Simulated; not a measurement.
# Charge state 0 of H_N in Be3N2 (P6_3/mmc), part 2 of 2

One charge state (0) of a hydrogen on a lattice site in Be3N2 (P6_3/mmc), run in a cell of 120 host atoms with 1 N taken out and 1 H put in.

Plane-wave PAW DFT, PBEsol and r2SCAN; relaxation and single points of a defect supercell.

So far. Step 3 (Levels and charges at this geometry): Under PBEsol at the first k-point of a 2×2×2 shifted mesh, the highest filled state is spread over 12 of 120 atoms, and the lowest empty one, 2.27 eV above it, is spread over 23 of 120 atoms.

## Step 3: Levels and charges at this geometry (continued)

Smooth density of the lowest empty band in the ac plane at fractional y = 0.500, through the centre, with atoms of Be and N within 0.45 Å of it.

Ten steps, logarithmic in the rise over the least value, from '0' (0.000 Å⁻³) to '9' (0.065 Å⁻³), each cell a mean:
```
4310110012114776312123333213
2100001122222342122345554321
1011001223333333322566554431
2211000112345665433566544332
3211210011346776544665432223
1111210000124554456642100011
2101220001235776468742111112
2211110234568998645653322223
1111002346789999863344433322
0001012456889998875344443320
3201111356788877776333333212
5411221146776544666421232124
4312332124665556776531122124
1122332223677888887642101001
1123333332678999887543100110
2222223343468999875432100112
2221112467646887643210011112
1100001368743554210000121001
2211112366445776431000122112
3322334565335676532111011122
2233445564234455443221100111
0134455553222122333322100000
3123444431212443223221000023
4312332101114676312100122125
```
Columns run along a (9.8 Å), rows up along c (9.7 Å). Atoms in or near the plane, at fractional coordinates: Be at (0.33, 0.08), Be at (0.17, 0.58), Be at (0.17, 0.92), Be at (0.32, 0.42), Be at (0.00, 0.25), Be at (0.00, 0.75), N at (0.00, 0.00), N at (0.00, 0.50), N at (0.33, 0.25), N at (0.17, 0.75), Be at (0.83, 0.08), Be at (0.68, 0.58), Be at (0.67, 0.92), Be at (0.84, 0.42) and more.

Electrostatic potential energy in the ac plane at fractional y = 0.500, through the centre, with atoms of Be and N within 0.45 Å of it. With pseudopotentials it is smooth inside the atoms' cores, unlike the true potential.

Values in eV, 13 rows by 16 columns, each cell a mean:
```
-20  -1 -25 -16   6   8   9 -14 -23  -1 -26 -16   6   8   9 -11
  9   4 -17 -10   8  11  10   9   8   4 -17  -9   8  11  10   9
-14   2 -21 -11  10  12   9  -9 -16   2 -21 -12  10  12  10  -7
-27  -2 -33 -21  10  12   9 -16 -25  -2 -32 -22  10  12   9 -17
  6   6  -7  -3   9  12  11   8   6   7  -6  -7   8  11  10   7
 -9   0 -31 -22   6  10  11  11  11   5 -25 -26   4   9   9  -3
-40   1   1   3   3  -4   6  12  12   9   4   3   2  -7   2 -28
  3  10  10   9  -8 -31  -5  10  11  11  11   9  -8 -36  -9   4
  3   9  12  11   5  -7   4  -2  -4   8  12  11   5  -8   4   4
-30   3  12  12 -13 -43 -10 -22 -29   5  12  12 -12 -44 -11 -20
 -8   7  12  11   2 -15   3   4   2  10  12  11   3 -14   2  -3
  7  10  11   9  -5 -29  -6   9   9  10  10   9  -7 -30  -5   8
-33   3   7   7  -2 -18  -3 -21 -30   4   6   6  -3 -18  -1 -23
```
Columns run along a (9.8 Å; values clipped at the 3rd and 97th percentile), rows up along c (9.7 Å). Atoms in or near the plane, at fractional coordinates: Be at (0.33, 0.08), Be at (0.17, 0.58), Be at (0.17, 0.92), Be at (0.32, 0.42), Be at (0.00, 0.25), Be at (0.00, 0.75), N at (0.00, 0.00), N at (0.00, 0.50), N at (0.33, 0.25), N at (0.17, 0.75), Be at (0.83, 0.08), Be at (0.68, 0.58), Be at (0.67, 0.92), Be at (0.84, 0.42) and more.

## Step 4: Levels and charges at this geometry, r2SCAN

r2SCAN on the same structure is run to see how far the result rests on the functional, though not on the errors that semilocal functionals share; the sampling changes too, to one point at (¼, ¼, ¼), so differences hold both changes. This run also reports how far each state near the gap is spread.

The sampling is now one point at (¼, ¼, ¼).

File q0.r2scan/input.yaml:

```yaml
crystal:
  checkpoint: "../q0.relax_smeared.run"
  host: checkpoint
basis:
  ecutwfc: 500
  xc_grid: 2
hamiltonian:
  xc: r2scan
kpoints:
  mp_grid: { grid: [1, 1, 1], shift: [0.25, 0.25, 0.25] }
scf:
  occupations: { method: fermi_dirac, width: 0.01 }
  max_iter: 100
output:
  forces: true
  eigenvalues: true
  charged_corrections:
    epsilon: [4.54, 4.54, 5.47]
    static_epsilon: [11.71, 11.71, 32.82]
    defect_position: [0.5, 0.5, 0.5]
  eigenstates: { localisation: true }
  populations: true
  band_densities: [{ bands: [v1, v1] }, { bands: [c1, c1] }]
  write_density: true
  write_potential: true
  volumetric_format: npy
checkpoint:
  write: "../q0.r2scan.run"
  compress: false
  write_wavefunctions: false
  write_every: 100000
```

Command:

```console
> dft run input.yaml --threads 4 --pin off --max-ram 7536MiB --backend cpu --events-out ev --progress --plain --runs-dir out
```

Elapsed: 41 s, on 4 threads of Arm Neoverse V2, shared host; peak memory 2.1 GiB.

Under r2SCAN at one point at (¼, ¼, ¼) the largest force component on this structure is 0.14 eV/Å, so it isn't at rest in these settings.

Under r2SCAN at one point at (¼, ¼, ¼), the highest filled state is spread over 12 of 120 atoms, and the lowest empty one, 2.72 eV above it, is spread over 21 of 120 atoms.

Smooth density of the highest filled band in the ac plane at fractional y = 0.500, through the centre, with atoms of Be and N within 0.45 Å of it.

Ten steps, logarithmic in the rise over the least value, from '0' (0.00 Å⁻³) to '9' (0.13 Å⁻³), each cell a mean:
```
0000000000000120000000000000
0000000000000111000000000000
0000000000000010000110000000
0000000000000100000111000000
0000000000001100001221000000
0000000000001100133320000000
0000000000000000135300000000
0000000000111000012210000000
0000000001333101110100000000
0000000013555301331000000000
2100000014677521232000000001
2200011116888753110000000012
1000123326999876420000000012
0000123555899987531000000001
0000123564689987642000000000
0000012454367887521000000000
0000000147744665200000000000
0000012468974432100000000000
0000024687666554210000000000
0000124675234443200000000000
0000123554112211000000000000
0000012331000000000000000000
0000000000001342000000000000
0000000000002442000000000000
```
Columns run along a (9.8 Å), rows up along c (9.7 Å). Atoms in or near the plane, at fractional coordinates: Be at (0.33, 0.08), Be at (0.17, 0.58), Be at (0.17, 0.92), Be at (0.32, 0.42), Be at (0.00, 0.25), Be at (0.00, 0.75), N at (0.00, 0.00), N at (0.00, 0.50), N at (0.33, 0.25), N at (0.17, 0.75), Be at (0.83, 0.08), Be at (0.68, 0.58), Be at (0.67, 0.92), Be at (0.84, 0.42) and more.

From the caveats of place-levels on the PBEsol run of this state at a 2×2×2 shifted mesh, each cut to its opening words:

- charge 0: its displacements don't fall off away from the defect: farther atoms stand 0.015 Å off the host's places

## Step 5: Summary of results

* charge: 0
* total moment: none, the run has no spin polarisation
* energy gained in the first finished relaxation of this state as set up: 4.72 eV, from the randomly displaced start
* largest displacement from the ideal sites (PBEsol): 0.96 Å
* neighbours of H112 (PBEsol): Be 1.50, Be 1.52, Be 1.52, Be 2.13, N 2.28, N 2.28 Å
* move of H112 off its site: 0.96 Å
* highest filled state at the first k-point (PBEsol, 2×2×2 shifted mesh): spread over 12 of 120 atoms
* lowest empty state at the first k-point (PBEsol, 2×2×2 shifted mesh): 2.27 eV above it, spread over 23 of 120 atoms
* highest filled state at the first k-point (r2SCAN, one point at (¼, ¼, ¼)): spread over 12 of 120 atoms
* lowest empty state at the first k-point (r2SCAN, one point at (¼, ¼, ¼)): 2.72 eV above it, spread over 21 of 120 atoms

At charge 0 the cell relaxes by 4.72 eV from its start (a figure that depends in part on that start) in its first finished relaxation; after the last one (PBEsol) atoms stand up to 0.96 Å from the ideal sites; at the first k-point (PBEsol, 2×2×2 shifted mesh) the highest filled state is spread over 12 of 120 atoms and the lowest empty one lies 2.27 eV above it. place-levels (PBEsol) holds charge 0 at 0 μB (lowest) and 2 μB (1.10 eV over the lowest), and puts (+1/0) at 2.15 eV (no change of the lowest state) and (0/−1) at 3.61 eV above the valence top, with a gap of 3.25 eV. The energy fell by 4.715 eV from the randomly displaced start; against the sites as typed, H112 ends farthest off, by 0.96 Å, once the mean shift is taken out. H112 ends 0.96 Å from where it was put, so the defect's name tells the start alone. Fixed occupations did not converge here, and a width of 0.01 eV did. Keep in mind (PBEsol results): PBEsol makes the gap too small and tends to spread out bound carriers.

[Logs are printed without paths, hosts, clocks, repeated set-up lines and the standing remarks that a program may print on its own settings, such as how far it seeks lower states.]

[Hosts, paths, dates, database ids (printed as entryN), source tags and the programs' standing remarks are cut or masked in the printed files.]

[A defect's name tells the site on which it was built; relaxed atoms can leave that site.]

[For some hosts the program warned that the k-mesh of the response run may be too coarse for force constants and the static dielectric constant; such warnings are not shown here.]
